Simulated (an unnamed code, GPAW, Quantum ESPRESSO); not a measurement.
# SrBi2O6: valence-band photoemission, part 2 of 9

Aim: the valence spectrum of SrBi2O6 from He I to hard X-rays, and which orbitals make each feature.

unnamed code, Quantum ESPRESSO 7.5 and GPAW 26.7.0; DFT, PBE, plane-wave PAW, default files, scalar-relativistic (the session's first sound run).

So far: Set-up; Self-consistent run, DOS and bands.

## (2) Self-consistent run, DOS and bands (continued)

ELF in the ac plane at fractional y = 0.000, with atoms of Sr and O within 0.2 Å of it. It is the smooth field of the valence electrons, not physical close to the nuclei.

Values, 14 rows by 15 columns, each cell a mean:
```
0.38 0.76 0.76 0.22 0.14 0.39 0.41 0.20 0.05 0.02 0.01 0.11 0.62 0.85 0.59
0.84 0.82 0.42 0.18 0.57 0.80 0.81 0.69 0.36 0.07 0.01 0.04 0.33 0.76 0.85
0.62 0.37 0.14 0.50 0.82 0.80 0.83 0.84 0.60 0.17 0.02 0.01 0.06 0.27 0.55
0.09 0.05 0.26 0.74 0.82 0.50 0.57 0.83 0.61 0.19 0.03 0.01 0.01 0.03 0.07
0.01 0.05 0.37 0.75 0.84 0.68 0.67 0.74 0.44 0.12 0.03 0.01 0.01 0.01 0.01
0.01 0.03 0.23 0.53 0.71 0.73 0.65 0.44 0.18 0.08 0.04 0.02 0.01 0.01 0.01
0.01 0.01 0.06 0.18 0.32 0.35 0.26 0.14 0.12 0.16 0.18 0.12 0.05 0.02 0.01
0.01 0.01 0.02 0.03 0.06 0.08 0.09 0.17 0.36 0.53 0.58 0.47 0.25 0.06 0.01
0.01 0.01 0.01 0.01 0.02 0.05 0.16 0.47 0.70 0.73 0.80 0.77 0.54 0.16 0.01
0.02 0.02 0.01 0.01 0.02 0.06 0.32 0.72 0.75 0.45 0.70 0.85 0.61 0.14 0.02
0.32 0.18 0.05 0.01 0.01 0.06 0.39 0.78 0.82 0.62 0.75 0.81 0.41 0.10 0.24
0.82 0.71 0.36 0.06 0.01 0.04 0.28 0.68 0.84 0.85 0.82 0.57 0.17 0.43 0.78
0.70 0.84 0.75 0.27 0.02 0.01 0.07 0.30 0.58 0.68 0.53 0.17 0.33 0.81 0.78
0.10 0.67 0.83 0.37 0.03 0.03 0.03 0.03 0.08 0.16 0.09 0.10 0.60 0.84 0.38
```
Columns run along a (5.5 Å), rows up along c (5.3 Å). Atoms in or near the plane, at fractional coordinates: Sr at (0.00, 0.00), O at (0.37, 0.72), O at (0.63, 0.28).

Electrostatic potential energy in the ac plane at fractional y = 0.000, with atoms of Sr and O within 0.2 Å of it. With pseudopotentials it is smooth inside the atoms' cores, unlike the true potential.

Values in eV, 14 rows by 15 columns, each cell a mean:
```
-75 -64 -16   4  10  12  14  14  14  13  11   8  -2 -37 -75
-45 -22  -1   7  10   7   9  13  14  13  11   9   4  -9 -35
 -2   2   7   9  -6 -25 -22   3  13  13  12  11   8   4   0
  8   9  11   8 -20 -43 -39 -10  11  12  12  11  11   9   8
 11  12  12  11 -10 -32 -30  -4  10  11  11  12  12  12  11
 12  13  13  13   8  -1  -1   6   8   9  11  12  12  13  12
 13  13  13  13  11  10   8   7   7   9  10  12  13  13  13
 13  13  13  12  11  10   8   7   7   6   9  12  13  13  13
 12  12  12  12  11  10   9   8  -7 -20 -11   8  13  13  12
 10  10  11  12  12  12  11   6 -26 -44 -33  -3  12  11  10
  4   6   8  10  12  12  12   9 -21 -38 -29  -2  10   8   5
-17  -7   3   8  11  12  13  13   4  -8  -3   8   7   0 -12
-69 -47  -8   5  10  12  13  14  13  13  11   9   1 -23 -63
-75 -70 -21   3  10  12  14  14  14  13  11   7  -4 -47 -75
```
Columns run along a (5.5 Å; values clipped at the 3rd and 97th percentile), rows up along c (5.3 Å). Atoms in or near the plane, at fractional coordinates: Sr at (0.00, 0.00), O at (0.37, 0.72), O at (0.63, 0.28).

Valence density in the ac plane at fractional y = 0.000, with atoms of Sr and O within 0.2 Å of it. It is the smooth field of the valence electrons, not physical close to the nuclei.

Ten even steps from '_' (0.0 e/Å³) to '@' (6.8 e/Å³), each cell a mean:
```
----..____________________::--
::..______..______________..::
________::++++..______________
________==@@%%::______________
________--**++..______________
__________....________________
______________________________
______________________________
________________::==--..______
______________..++@@##::______
________________==%%**..______
....____________..::::______..
--::..____________________..--
::--..____________________::--
```
Columns run along a (5.5 Å), rows up along c (5.3 Å). Atoms in or near the plane, at fractional coordinates: Sr at (0.00, 0.00), O at (0.37, 0.72), O at (0.63, 0.28).

Recipe: projected DOS times atomic cross section and asymmetry factor (unpolarised light, 90° from the beam), occupied states only, Fermi edge at 20 K, a Lorentzian width of 0.1 eV growing by 0.05 eV per eV of binding energy, and a resolution of 0.2 eV. Curves are cut 10 eV under the photon energy, above any shell that the free atom's threshold puts out of reach, or at the lower edge of the window: 11.2 eV at 21.2 eV, 23.6 eV at 40.8 eV, 23.6 eV at 1486.7 eV, 23.6 eV at 5950 eV and 23.6 eV at 9251.7 eV. A star in tables and legends marks shells that hold the states left over by the projection (0.7 % of the filled ones), a stand-in for orbitals that the files don't project on. Matrix elements of the solid and inelastic losses aren't modelled, nor non-dipole terms, which matter above 3 keV.

Share of each shell in the spectrum's area (%), by photon energy:

```csv
shell,21.2 eV,40.8 eV,1486.7 eV,5950 eV,9251.7 eV
Bi 6s,1.1,0.1,1.5,3.7,5.7
Bi 6p,4.3,0.8,1.2,2.7,3.8
Bi 5d,0.0,39.1,74.6,80.6,78.3
Sr 4p,0.0,4.3,10.2,7.5,7.1
O 2s,0.0,5.2,10.8,5.2,4.9
O 2p,93.2,50.5,1.5,0.2,0.1
```

At this lattice the functional leaves a pressure of 5.0 GPa, which widens the bands against the functional's own equilibrium.

## (3) With spin–orbit coupling

This step: DFT, PBE, plane-wave PAW, default files, with spin-orbit coupling (unnamed code).

Spin–orbit coupling splits and shifts levels of heavy atoms, so the bands are solved again with spinors.

Contents of input.yaml:

```yaml
crystal:
  lattice:
    - [5.5406, 0.0, 0.0]
    - [-2.7703, 4.7983003522, 0.0]
    - [0.0, 0.0, 5.34]
  atoms:
    - { symbol: Bi, position: [0.6666666667, 0.3333333333, 0.5] }
    - { symbol: Bi, position: [0.3333333333, 0.6666666667, 0.5] }
    - { symbol: Sr, position: [0.0, 0.0, 0.0] }
    - { symbol: O, position: [0.6278, 0.6278, 0.7236] }
    - { symbol: O, position: [0.3722, 0.0, 0.7236] }
    - { symbol: O, position: [0.0, 0.3722, 0.7236] }
    - { symbol: O, position: [0.3722, 0.3722, 0.2764] }
    - { symbol: O, position: [0.0, 0.6278, 0.2764] }
    - { symbol: O, position: [0.6278, 0.0, 0.2764] }
kpoints:
  mp_grid: { grid: [6, 6, 4] }
  band_path:
    path:
      - [[0.0, 0.0, 0.0], [0.5, 0.0, 0.0], [0.333333, 0.333333, 0.0], [0.0, 0.0, 0.0], [0.0, 0.0, 0.5], [0.5, 0.0, 0.5], [0.333333, 0.333333, 0.5], [0.0, 0.0, 0.5]]
      - [[0.5, 0.0, 0.5], [0.5, 0.0, 0.0]]
      - [[0.333333, 0.333333, 0.5], [0.333333, 0.333333, 0.0]]
    npoints: 10
scf:
  occupations: { method: fermi_dirac, width: 0.02 }
  n_extra_bands: 44
hamiltonian:
  xc: pbe
  pseudopotentials: { kind: paw_fr }
output:
  forces: true
  stress: true
  dos:
    projected: true
    de: 0.05
    e_range: [-30, 12]
    nscf_kmesh: { grid: [12, 12, 8] }
    method: { smearing: { sigma: 0.08, scheme: gaussian } }
  fatbands: true
magnetization:
  noncollinear: true
  spin_orbit: true
```

Run with:

```sh
$ dft run input.yaml --threads 4 --pin off --max-ram 12288MiB --backend cpu --events-out ev --progress --plain --runs-dir out
```

Numbers of over 12 decimals in the logs are rounded to 6 here.

Log:

```text
[...]
non-collinear run that drives no moment, with spin-orbit: no starting moment large enough to seed its density (crystal.atoms[].spin), no starting occupations that ask for one, no magnetisation constraint and no magnetic field, so the semilocal B_xc is pinned to zero
Crystal: 9 atoms, lattice volume = 141.966 Å³
Basis set: ecut = 420 eV, 2777 PW (Γ), exchange–correlation on 80×80×72 points (8 copies of the dense FFT grid, shifted against one another)
Bands: 120, of which v1, the nominal top of the filled ones, is band 76 counted from 1 (75 counted from 0)
Symmetry: 12 space group operations + 12 with time reversal
[...]
k-points: 24 of 144
Projection manifold: j_resolved (fully-relativistic pseudo-atomic orbitals)
[...]
SCF iter   1: F=—  HF=-31824.906888 eV  |F-HF|=—  |Δ(HF+E_count)|=         —  Δρ=6.05e-2  dr2=6.35e0  dr2_m=0.00e0 (ungated)  ethr=3.10e-3  |M|=0.00e0 ∫|m|=0.00e0 μB  |m|>n=0.0e0 m-floor=0.0e0 τ_xc=0.0e0  β_m=0.30  ⟨swp⟩=7.8  Hψ=8330  notcnv=0  defer=320
[...]
spin=Noncollinear: Resta preconditioning applied to the charge; magnetization (m_x, m_y, m_z) channels mix plain (no charge-response kernel on spin).
SCF iter   2: F=—  HF=-31823.674067 eV  |F-HF|=—  |Δ(HF+E_count)|=    1.23e0  Δρ=4.18e-2  dr2=2.89e0  dr2_m=0.00e0 (ungated)  ethr=3.10e-3  |M|=0.00e0 ∫|m|=0.00e0 μB  |m|>n=0.0e0 m-floor=0.0e0 τ_xc=0.0e0  β_m=0.58  ⟨swp⟩=2.0  Hψ=1704  notcnv=0  defer=960
[...]
SCF iter   9: F=-31822.733323 eV  HF=-31822.733323 eV  |F-HF|=1.05e-8  |Δ(HF+E_count)|=   5.02e-7  Δρ=1.70e-6  dr2=5.35e-9  dr2_m=0.00e0 (ungated)  ethr=1.32e-10  |M|=0.00e0 ∫|m|=0.00e0 μB  |m|>n=0.0e0 m-floor=0.0e0 τ_xc=0.0e0  ⟨swp⟩=14.5  Hψ=9371  notcnv=0
SCF 1 converged in 9 iterations: F = -31822.733323 eV  dr2 = 5.35e-9
[...]
NSCF: frozen V_eff on 93 k-points
[...]
SCF converged after 9 iterations
Magnetization: |M| = 0.0000 μB,  M = (+0.0000, +0.0000, +0.0000) μB
Absolute magnetization: 0.0000 μB (∫|m|)
  site 0: m = (+0.0000, +0.0000, +0.0000) μB, |m| = 0.0000 μB  (R = 0.87 Å)
  site 1: m = (+0.0000, +0.0000, +0.0000) μB, |m| = 0.0000 μB  (R = 0.87 Å)
  site 2: m = (+0.0000, +0.0000, +0.0000) μB, |m| = 0.0000 μB  (R = 1.05 Å)
  site 3: m = (+0.0000, +0.0000, +0.0000) μB, |m| = 0.0000 μB  (R = 0.87 Å)
  site 4: m = (+0.0000, +0.0000, +0.0000) μB, |m| = 0.0000 μB  (R = 0.87 Å)
  site 5: m = (+0.0000, +0.0000, +0.0000) μB, |m| = 0.0000 μB  (R = 0.87 Å)
  site 6: m = (+0.0000, +0.0000, +0.0000) μB, |m| = 0.0000 μB  (R = 0.87 Å)
  site 7: m = (+0.0000, +0.0000, +0.0000) μB, |m| = 0.0000 μB  (R = 0.87 Å)
  site 8: m = (+0.0000, +0.0000, +0.0000) μB, |m| = 0.0000 μB  (R = 0.87 Å)
Free energy (F): -31822.733323 eV
[...]
Internal energy: -31822.733323 eV  (E = F + TS)
E sigma→0 (E₀):  -31822.733323 eV
Fermi energy:    7.096425 eV
[...]
--- Forces (eV/Å), atoms counted from 1 ---
  atom   1  Bi     0.00000000    -0.00000000    -0.00000000
  atom   2  Bi    -0.00000000     0.00000000     0.00000000
  atom   3  Sr     0.00000000    -0.00000000     0.00000000
  atom   4  O      0.05532565     0.09582684     0.06837930
  atom   5  O     -0.11065130    -0.00000000     0.06837930
  atom   6  O      0.05532565    -0.09582684     0.06837930
  atom   7  O     -0.05532565    -0.09582684    -0.06837930
  atom   8  O     -0.05532565     0.09582684    -0.06837930
  atom   9  O      0.11065130    -0.00000000    -0.06837930
  max |Σ_I F_I| component: 5.44e-17 eV/Å
--- Stress (GPa, compression-positive) ---
        5.715383       0.000000      -0.000000
       -0.000000       5.715383       0.000000
       -0.000000       0.000000       3.589789
  P = ⅓ Tr σ = 5.0069 GPa (50.069 kbar)
--- Band table (eV; the first three rows and the last of 24) ---
  k-point 0: bands = [... 72 lower, 6.0894, 6.0894, 6.1092, 6.1092, 7.8177, 7.8177, 9.8121, 9.8121, ... 40 higher]
  k-point 1: bands = [... 72 lower, 6.1261, 6.1261, 6.1287, 6.1287, 8.3138, 8.3138, 9.9624, 9.9624, ... 40 higher]
  k-point 2: bands = [... 72 lower, 6.2121, 6.2121, 6.2188, 6.2188, 8.7313, 8.7313, 10.1113, 10.1113, ... 40 higher]
  k-point 23: bands = [... 72 lower, 5.9313, 5.9313, 6.3363, 6.3363, 9.3145, 9.3145, 9.3198, 9.3198, ... 40 higher]
```

It took 4 min on 4 threads of AMD EPYC 9R14 (Zen 4), shared host; peak memory 2.6 GiB; 16 min of CPU time.

Numbers from this step:

| Item | Value |
| --- | --- |
| free energy | -31822.7333 eV |
| Fermi energy | 7.096 eV |
| pressure | 5.007 GPa |
| gap on the k-mesh | 1.481 eV |
| share of occupied states in no projected shell | 0.0065 of the occupied states in the window |
| gap on the path | 1.549 eV |
| least direct gap on the path | 1.708 eV |
| valence top on path | -0.0678 eV |

The electronic bands at the labelled points (eV, zero at the valence-band maximum; v1 is the highest filled band, c1 the lowest empty one):

| point | v4 | v3 | v2 | v1 | c1 | c2 | c3 | c4 |
| --- | --- | --- | --- | --- | --- | --- | --- | --- |
| Γ | -0.25 | -0.25 | -0.23 | -0.23 | 1.48 | 1.48 | 3.48 | 3.48 |
| halfway | -0.20 | -0.20 | -0.08 | -0.08 | 2.21 | 2.21 | 3.40 | 3.40 |
| M | -0.17 | -0.17 | -0.14 | -0.14 | 2.95 | 2.95 | 3.12 | 3.12 |
| halfway | -0.15 | -0.15 | -0.14 | -0.14 | 2.97 | 2.97 | 3.12 | 3.12 |
| K | -0.23 | -0.23 | -0.12 | -0.12 | 3.05 | 3.05 | 3.06 | 3.06 |
| halfway | -0.15 | -0.15 | -0.08 | -0.08 | 2.36 | 2.36 | 3.37 | 3.37 |
| Γ | -0.25 | -0.25 | -0.23 | -0.23 | 1.48 | 1.48 | 3.48 | 3.48 |
| halfway | -0.21 | -0.21 | -0.21 | -0.21 | 1.98 | 1.98 | 3.63 | 3.63 |
| A | -0.12 | -0.12 | -0.12 | -0.12 | 2.40 | 2.40 | 3.77 | 3.77 |
| halfway | -0.21 | -0.21 | -0.15 | -0.15 | 2.55 | 2.55 | 3.60 | 3.60 |
| L | -0.24 | -0.24 | -0.18 | -0.18 | 2.77 | 2.77 | 3.30 | 3.30 |
| halfway | -0.22 | -0.22 | -0.17 | -0.17 | 2.84 | 2.84 | 3.23 | 3.23 |
| H | -0.23 | -0.23 | -0.16 | -0.16 | 3.04 | 3.04 | 3.04 | 3.04 |
| halfway | -0.20 | -0.20 | -0.14 | -0.14 | 2.59 | 2.59 | 3.54 | 3.54 |
| A | -0.12 | -0.12 | -0.12 | -0.12 | 2.40 | 2.40 | 3.77 | 3.77 |
| jump to L | -0.24 | -0.24 | -0.18 | -0.18 | 2.77 | 2.77 | 3.30 | 3.30 |
| halfway | -0.22 | -0.22 | -0.07 | -0.07 | 2.86 | 2.86 | 3.21 | 3.21 |
| M | -0.17 | -0.17 | -0.14 | -0.14 | 2.95 | 2.95 | 3.12 | 3.12 |
| jump to H | -0.23 | -0.23 | -0.16 | -0.16 | 3.04 | 3.04 | 3.04 | 3.04 |
| halfway | -0.14 | -0.14 | -0.14 | -0.14 | 3.10 | 3.10 | 3.11 | 3.11 |
| K | -0.23 | -0.23 | -0.12 | -0.12 | 3.05 | 3.05 | 3.06 | 3.06 |

Of the projections kept (Bi s, Bi p, Sr s, O s, O p, not projected), the largest for each band there; the rest of the weight can lie on other orbitals:

```csv
point,v4,v3,v2,v1,c1,c2,c3,c4
Γ,O p 0.97,O p 0.97,O p 0.97,O p 0.97,O p 0.48,O p 0.48,O p 0.65,O p 0.65
M,O p 0.98,O p 0.98,O p 0.98,O p 0.98,O p 0.64,O p 0.64,O p 0.63,O p 0.63
K,O p 0.97,O p 0.97,O p 0.98,O p 0.98,O p 0.63,O p 0.63,O p 0.63,O p 0.63
Γ,O p 0.97,O p 0.97,O p 0.97,O p 0.97,O p 0.48,O p 0.48,O p 0.65,O p 0.65
A,O p 0.98,O p 0.98,O p 0.98,O p 0.98,O p 0.62,O p 0.62,O p 0.66,O p 0.66
L,O p 0.98,O p 0.98,O p 0.98,O p 0.98,O p 0.62,O p 0.62,O p 0.65,O p 0.65
```

The DOS has structure finer than the step of the table below, so its rows give means over 1 eV, whole bins alone (the curve runs from -24.8 to 12.8 eV). Peaks (eV: height): total -23.0: 33.6, -20.4: 18.2, -19.9: 21.4, -0.5: 17.8; O 2p -3.7: 6.34, -3.1: 6.82, -0.5: 17.3, -0.1: 17.2; Bi 6p 6.4: 2.78, 6.9: 2.80, 7.6: 2.65, 9.6: 3.54; Bi 6s -8.3: 1.34, -7.4: 1.18, 2.9: 0.993, 3.4: 1.31; O 2s -17.6: 2.08, -16.4: 8.09, -16.0: 6.01, -15.0: 5.98.

* holds the states left over by the projection beside any projected weight of its own. Table of DOS by E, zero at the valence-band maximum; means over each step; 7 of 10 lines; values in states/eV/cell:

| E (eV) | total | O 2p | Bi 6p | Bi 6s | O 2s | Sr 4d* | Sr 4p |
| --- | --- | --- | --- | --- | --- | --- | --- |
| -24 | 0 | 0 | 0 | 0 | 0 | 0 | 0 |
| -23 | 8.00 | 0.0463 | 0.00897 | 0.00304 | 0.149 | 0 | 2.9e-4 |
| -22 | 0 | 0 | 0 | 0 | 0 | 0 | 0 |
| -21 | 0.800 | 0.00704 | 0.00234 | 0.00109 | 0.0633 | 0 | 2.7e-4 |
| -20 | 11.2 | 0.0862 | 0.0340 | 0.0196 | 0.411 | 0 | 0.00176 |
| -19 | 0 | 0 | 0 | 4.4e-6 | 1.0e-5 | 0 | 0 |
| -18 | 1.80 | 0.0471 | 0.106 | 0.396 | 1.12 | 0 | 0.0206 |
| -17 | 2.66 | 0.0361 | 0.397 | 0.176 | 1.90 | 0 | 0.0649 |
| -16 | 3.89 | 0.0228 | 0.532 | 0.0202 | 2.94 | 0 | 0.165 |
| -15 | 3.65 | 0.0165 | 0.103 | 0.0170 | 2.72 | 0 | 0.401 |
| -14 | 2.00 | 0.0407 | 0.0165 | 0.0106 | 0.312 | 0 | 1.59 |
| -13 | 4.00 | 0.101 | 0.0153 | 0.0177 | 0.230 | 0 | 3.61 |
| -12 | 0 | 0 | 0 | 0 | 0 | 0 | 0 |
| -11 | 0 | 0 | 0 | 0 | 0 | 0 | 0 |
| -10 | 0.00511 | 0.00169 | 0 | 0.00337 | 3.0e-5 | 1.5e-5 | 0 |
| -9 | 1.22 | 0.391 | 0.00221 | 0.723 | 0.0932 | 0.00437 | 0 |
| -8 | 1.30 | 0.402 | 0.00404 | 0.648 | 0.227 | 0.00677 | 0 |
| -7 | 1.47 | 0.447 | 0.00276 | 0.627 | 0.365 | 0.00939 | 0 |
| -6 | 0.00291 | 8.4e-4 | 0 | 0.00112 | 8.7e-4 | 2.8e-5 | 0 |
| -5 | 0.166 | 0.109 | 0.0474 | 2.4e-5 | 0.00632 | 0.00136 | 0 |
| -4 | 4.02 | 2.76 | 1.00 | 0.00140 | 0.181 | 0.0398 | 0 |
| -3 | 4.93 | 3.84 | 0.811 | 0.00561 | 0.165 | 0.0617 | 0 |
| -2 | 3.64 | 3.15 | 0.268 | 0.00156 | 0.0725 | 0.0608 | 0 |
| -1 | 11.6 | 11.0 | 0.0807 | 0.00809 | 0.0287 | 0.209 | 0 |
| 0 | 7.69 | 7.51 | 0.0250 | 0.00287 | 0.0103 | 0.0875 | 0 |
| 1 | 0.00284 | 0.00141 | 0 | 5.9e-4 | 3.1e-4 | 3.3e-5 | 0 |
| 2 | 0.601 | 0.358 | 0.00187 | 0.154 | 0.0361 | 0.0130 | 0 |
| 3 | 2.94 | 1.87 | 0.00776 | 0.890 | 0.0613 | 0.0954 | 0 |
| 4 | 0.456 | 0.297 | 1.0e-4 | 0.145 | 0.00153 | 0.0110 | 0 |
| 5 | 0.00120 | 1.7e-4 | 6.9e-4 | 0 | 1.9e-4 | 7.4e-5 | 0 |
| 6 | 1.68 | 0.301 | 1.02 | 0.00699 | 0.169 | 0.133 | 0 |
| 7 | 2.69 | 0.595 | 1.50 | 0.00677 | 0.218 | 0.304 | 0 |
| 8 | 5.49 | 0.438 | 1.41 | 0.0212 | 0.198 | 3.24 | 0 |
| 9 | 4.93 | 0.473 | 1.37 | 0.0417 | 0.127 | 2.73 | 0 |
| 10 | 3.22 | 0.481 | 1.60 | 0.0100 | 0.0671 | 0.840 | 0 |
| 11 | 5.86 | 0.415 | 0.845 | 0.00410 | 0.0218 | 3.98 | 0 |
| 12 | 5.40 | 0.191 | 0.289 | 0.0104 | 0.0102 | 4.61 | 0 |

Simulated valence spectra by photon energy, shown to 13 eV, since a deeper line would dwarf them at some energies; the 100 % can be that line's tail at the edge; this run's widths, added to any smearing of the DOS itself: Gaussian 0.15 eV, Lorentzian 0.2 eV plus 0.08 an eV of depth. Intensity against binding energy, zero at the valence-band maximum; values in % of the maximum within 13 eV:

| binding energy (eV) | 21.2 eV | 150 eV | 1486.7 eV | 2150 eV | 9251.7 eV |
| --- | --- | --- | --- | --- | --- |
| -1.0 | 2.63 | 2.79 | 2.17 | 2.26 | 3.07 |
| -0.5 | 6.11 | 6.27 | 2.96 | 2.90 | 3.76 |
| 0.0 | 49.1 | 49.3 | 10.7 | 8.68 | 8.47 |
| 0.5 | 99.4 | 99.4 | 22.9 | 19.0 | 19.2 |
| 1.0 | 75.6 | 75.3 | 18.5 | 15.6 | 17.6 |
| 1.5 | 37.1 | 37.0 | 12.3 | 11.3 | 17.2 |
| 2.0 | 23.3 | 22.9 | 10.5 | 10.3 | 18.6 |
| 2.5 | 25.9 | 24.6 | 13.3 | 13.6 | 28.7 |
| 3.0 | 29.1 | 27.1 | 16.8 | 17.5 | 39.5 |
| 3.5 | 26.6 | 24.7 | 17.7 | 18.5 | 42.4 |
| 4.0 | 20.1 | 18.2 | 15.2 | 16.3 | 38.5 |
| 4.5 | 14.0 | 12.5 | 12.0 | 13.1 | 31.0 |
| 5.0 | 4.24 | 4.31 | 6.33 | 6.88 | 13.7 |
| 5.5 | 2.18 | 2.70 | 5.77 | 6.27 | 11.8 |
| 6.0 | 1.71 | 2.62 | 6.82 | 7.37 | 14.7 |
| 6.5 | 2.17 | 4.02 | 10.7 | 11.4 | 26.2 |
| 7.0 | 3.66 | 7.28 | 18.6 | 19.9 | 50.9 |
| 7.5 | 4.12 | 8.03 | 21.3 | 22.9 | 60.8 |
| 8.0 | 3.44 | 6.24 | 18.3 | 20.1 | 54.2 |
| 8.5 | 3.78 | 6.26 | 19.8 | 22.0 | 62.7 |
| 9.0 | 2.98 | 4.84 | 17.3 | 19.4 | 52.8 |
| 9.5 | 1.67 | 3.20 | 13.7 | 15.1 | 33.9 |
| 10.0 | 0.832 | 2.41 | 12.5 | 13.4 | 22.6 |
| 10.5 | 0.512 | 2.31 | 13.7 | 14.5 | 20.2 |
| 11.0 | 0.365 | 2.56 | 16.7 | 17.5 | 21.7 |
| 11.5 | - | 3.14 | 22.3 | 23.1 | 26.6 |
| 12.0 | - | 4.30 | 33.7 | 34.4 | 37.2 |
| 12.5 | - | 6.78 | 59.5 | 59.9 | 61.6 |

Maxima picked by a test of local sharpness, so broad peaks and shoulders can be missing; peaks within 0.45 eV of a curve's cut are left out. Valence peaks, by row:

```csv
photon energy (eV),binding energy (eV),height (% of the maximum within 13 eV),main shell,its share (%)
21.2,7.373,4.224,O 2p,77.8
21.2,3.173,32.1,O 2p,83.17
21.2,2.573,26.56,O 2p,86.95
21.2,0.5233,100,O 2p,98.22
150,22.97,16.35,Bi 5d,89.8
150,20.17,25.93,Bi 5d,82.43
150,16.12,30.75,O 2s,89.67
150,7.323,8.321,O 2s,51.58
150,3.173,29.87,O 2p,89.81
150,2.573,25.12,O 2p,92.38
150,0.5233,100,O 2p,98.67
1487,22.97,235.7,Bi 5d,98.43
1487,20.17,348,Bi 5d,97.07
1487,15.27,106,O 2s,46.65
1487,13.22,108.1,Sr 4p,78.44
1487,8.473,19.83,Bi 6s,44.95
1487,7.373,21.64,Bi 6s,39.27
1487,3.223,19.29,Bi 6p,37.22
1487,0.5733,23.33,O 2p,50.64
2150,22.97,281.3,Bi 5d,98.82
2150,20.17,413.9,Bi 5d,97.78
2150,15.27,105.3,O 2s,39.92
2150,13.22,108,Sr 4p,77.74
2150,8.473,22.09,Bi 6s,51.58
2150,7.373,23.19,Bi 6s,46.85
2150,3.223,20.1,Bi 6p,48.04
2150,1.723,11.67,Bi 5d,30.46
2150,0.5733,19.51,Bi 5d,50.4
9252,22.97,368.1,Bi 5d,99.01
9252,20.17,541.4,Bi 5d,98.01
9252,16.42,120.3,Bi 5d,43.76
9252,13.22,108,Sr 4p,72.71
9252,8.523,62.85,Bi 6s,82.05
9252,7.423,61.52,Bi 6s,80
9252,4.273,38.27,Bi 6p,77.55
9252,3.723,43.74,Bi 6p,78.27
9252,3.223,45.87,Bi 6p,77.62
9252,1.773,19.71,Bi 6p,54.9
9252,0.6233,20.02,Bi 5d,63.88
```

Spectra as before, but with a recipe of its own (widths, and in some runs the light), which changes peak heights and what is resolved: Gaussian 0.15 eV, Lorentzian 0.2 eV plus 0.08 times the binding energy, linear light, analyser at 0°, Fermi edge at 20 K; some photon energies differ too.

The two runs compared:

```
                         quantity  this run  base run  difference
             gap on the path (eV)    1.5492     1.516      0.0332
least direct gap on the path (eV)    1.7085    1.6906      0.0179
           gap on the k-mesh (eV)    1.4814    1.4478      0.0336
```

The two runs differ clearly in the gap on the k-mesh: 1.48 eV against 1.45 eV.

At this level the gap is 1.55 eV on the path.

(Continued in part 3 of 9.)

[Logs are printed without paths, hosts, clocks, repeated set-up lines and the standing remarks that a program may print on its own settings, such as how far it seeks lower states.]

[Hosts, paths, dates, database ids (printed as entryN), source tags and the programs' standing remarks are cut or masked in the printed files.]

[Maps of the electrostatic potential energy from the unnamed code leave out the sawtooth potential of an applied field or a dipole correction, so their vacuum need not be flat; work functions include it.]

[Peak lists hold at most the 14 tallest peaks of each spectrum; further lines can be left out.]
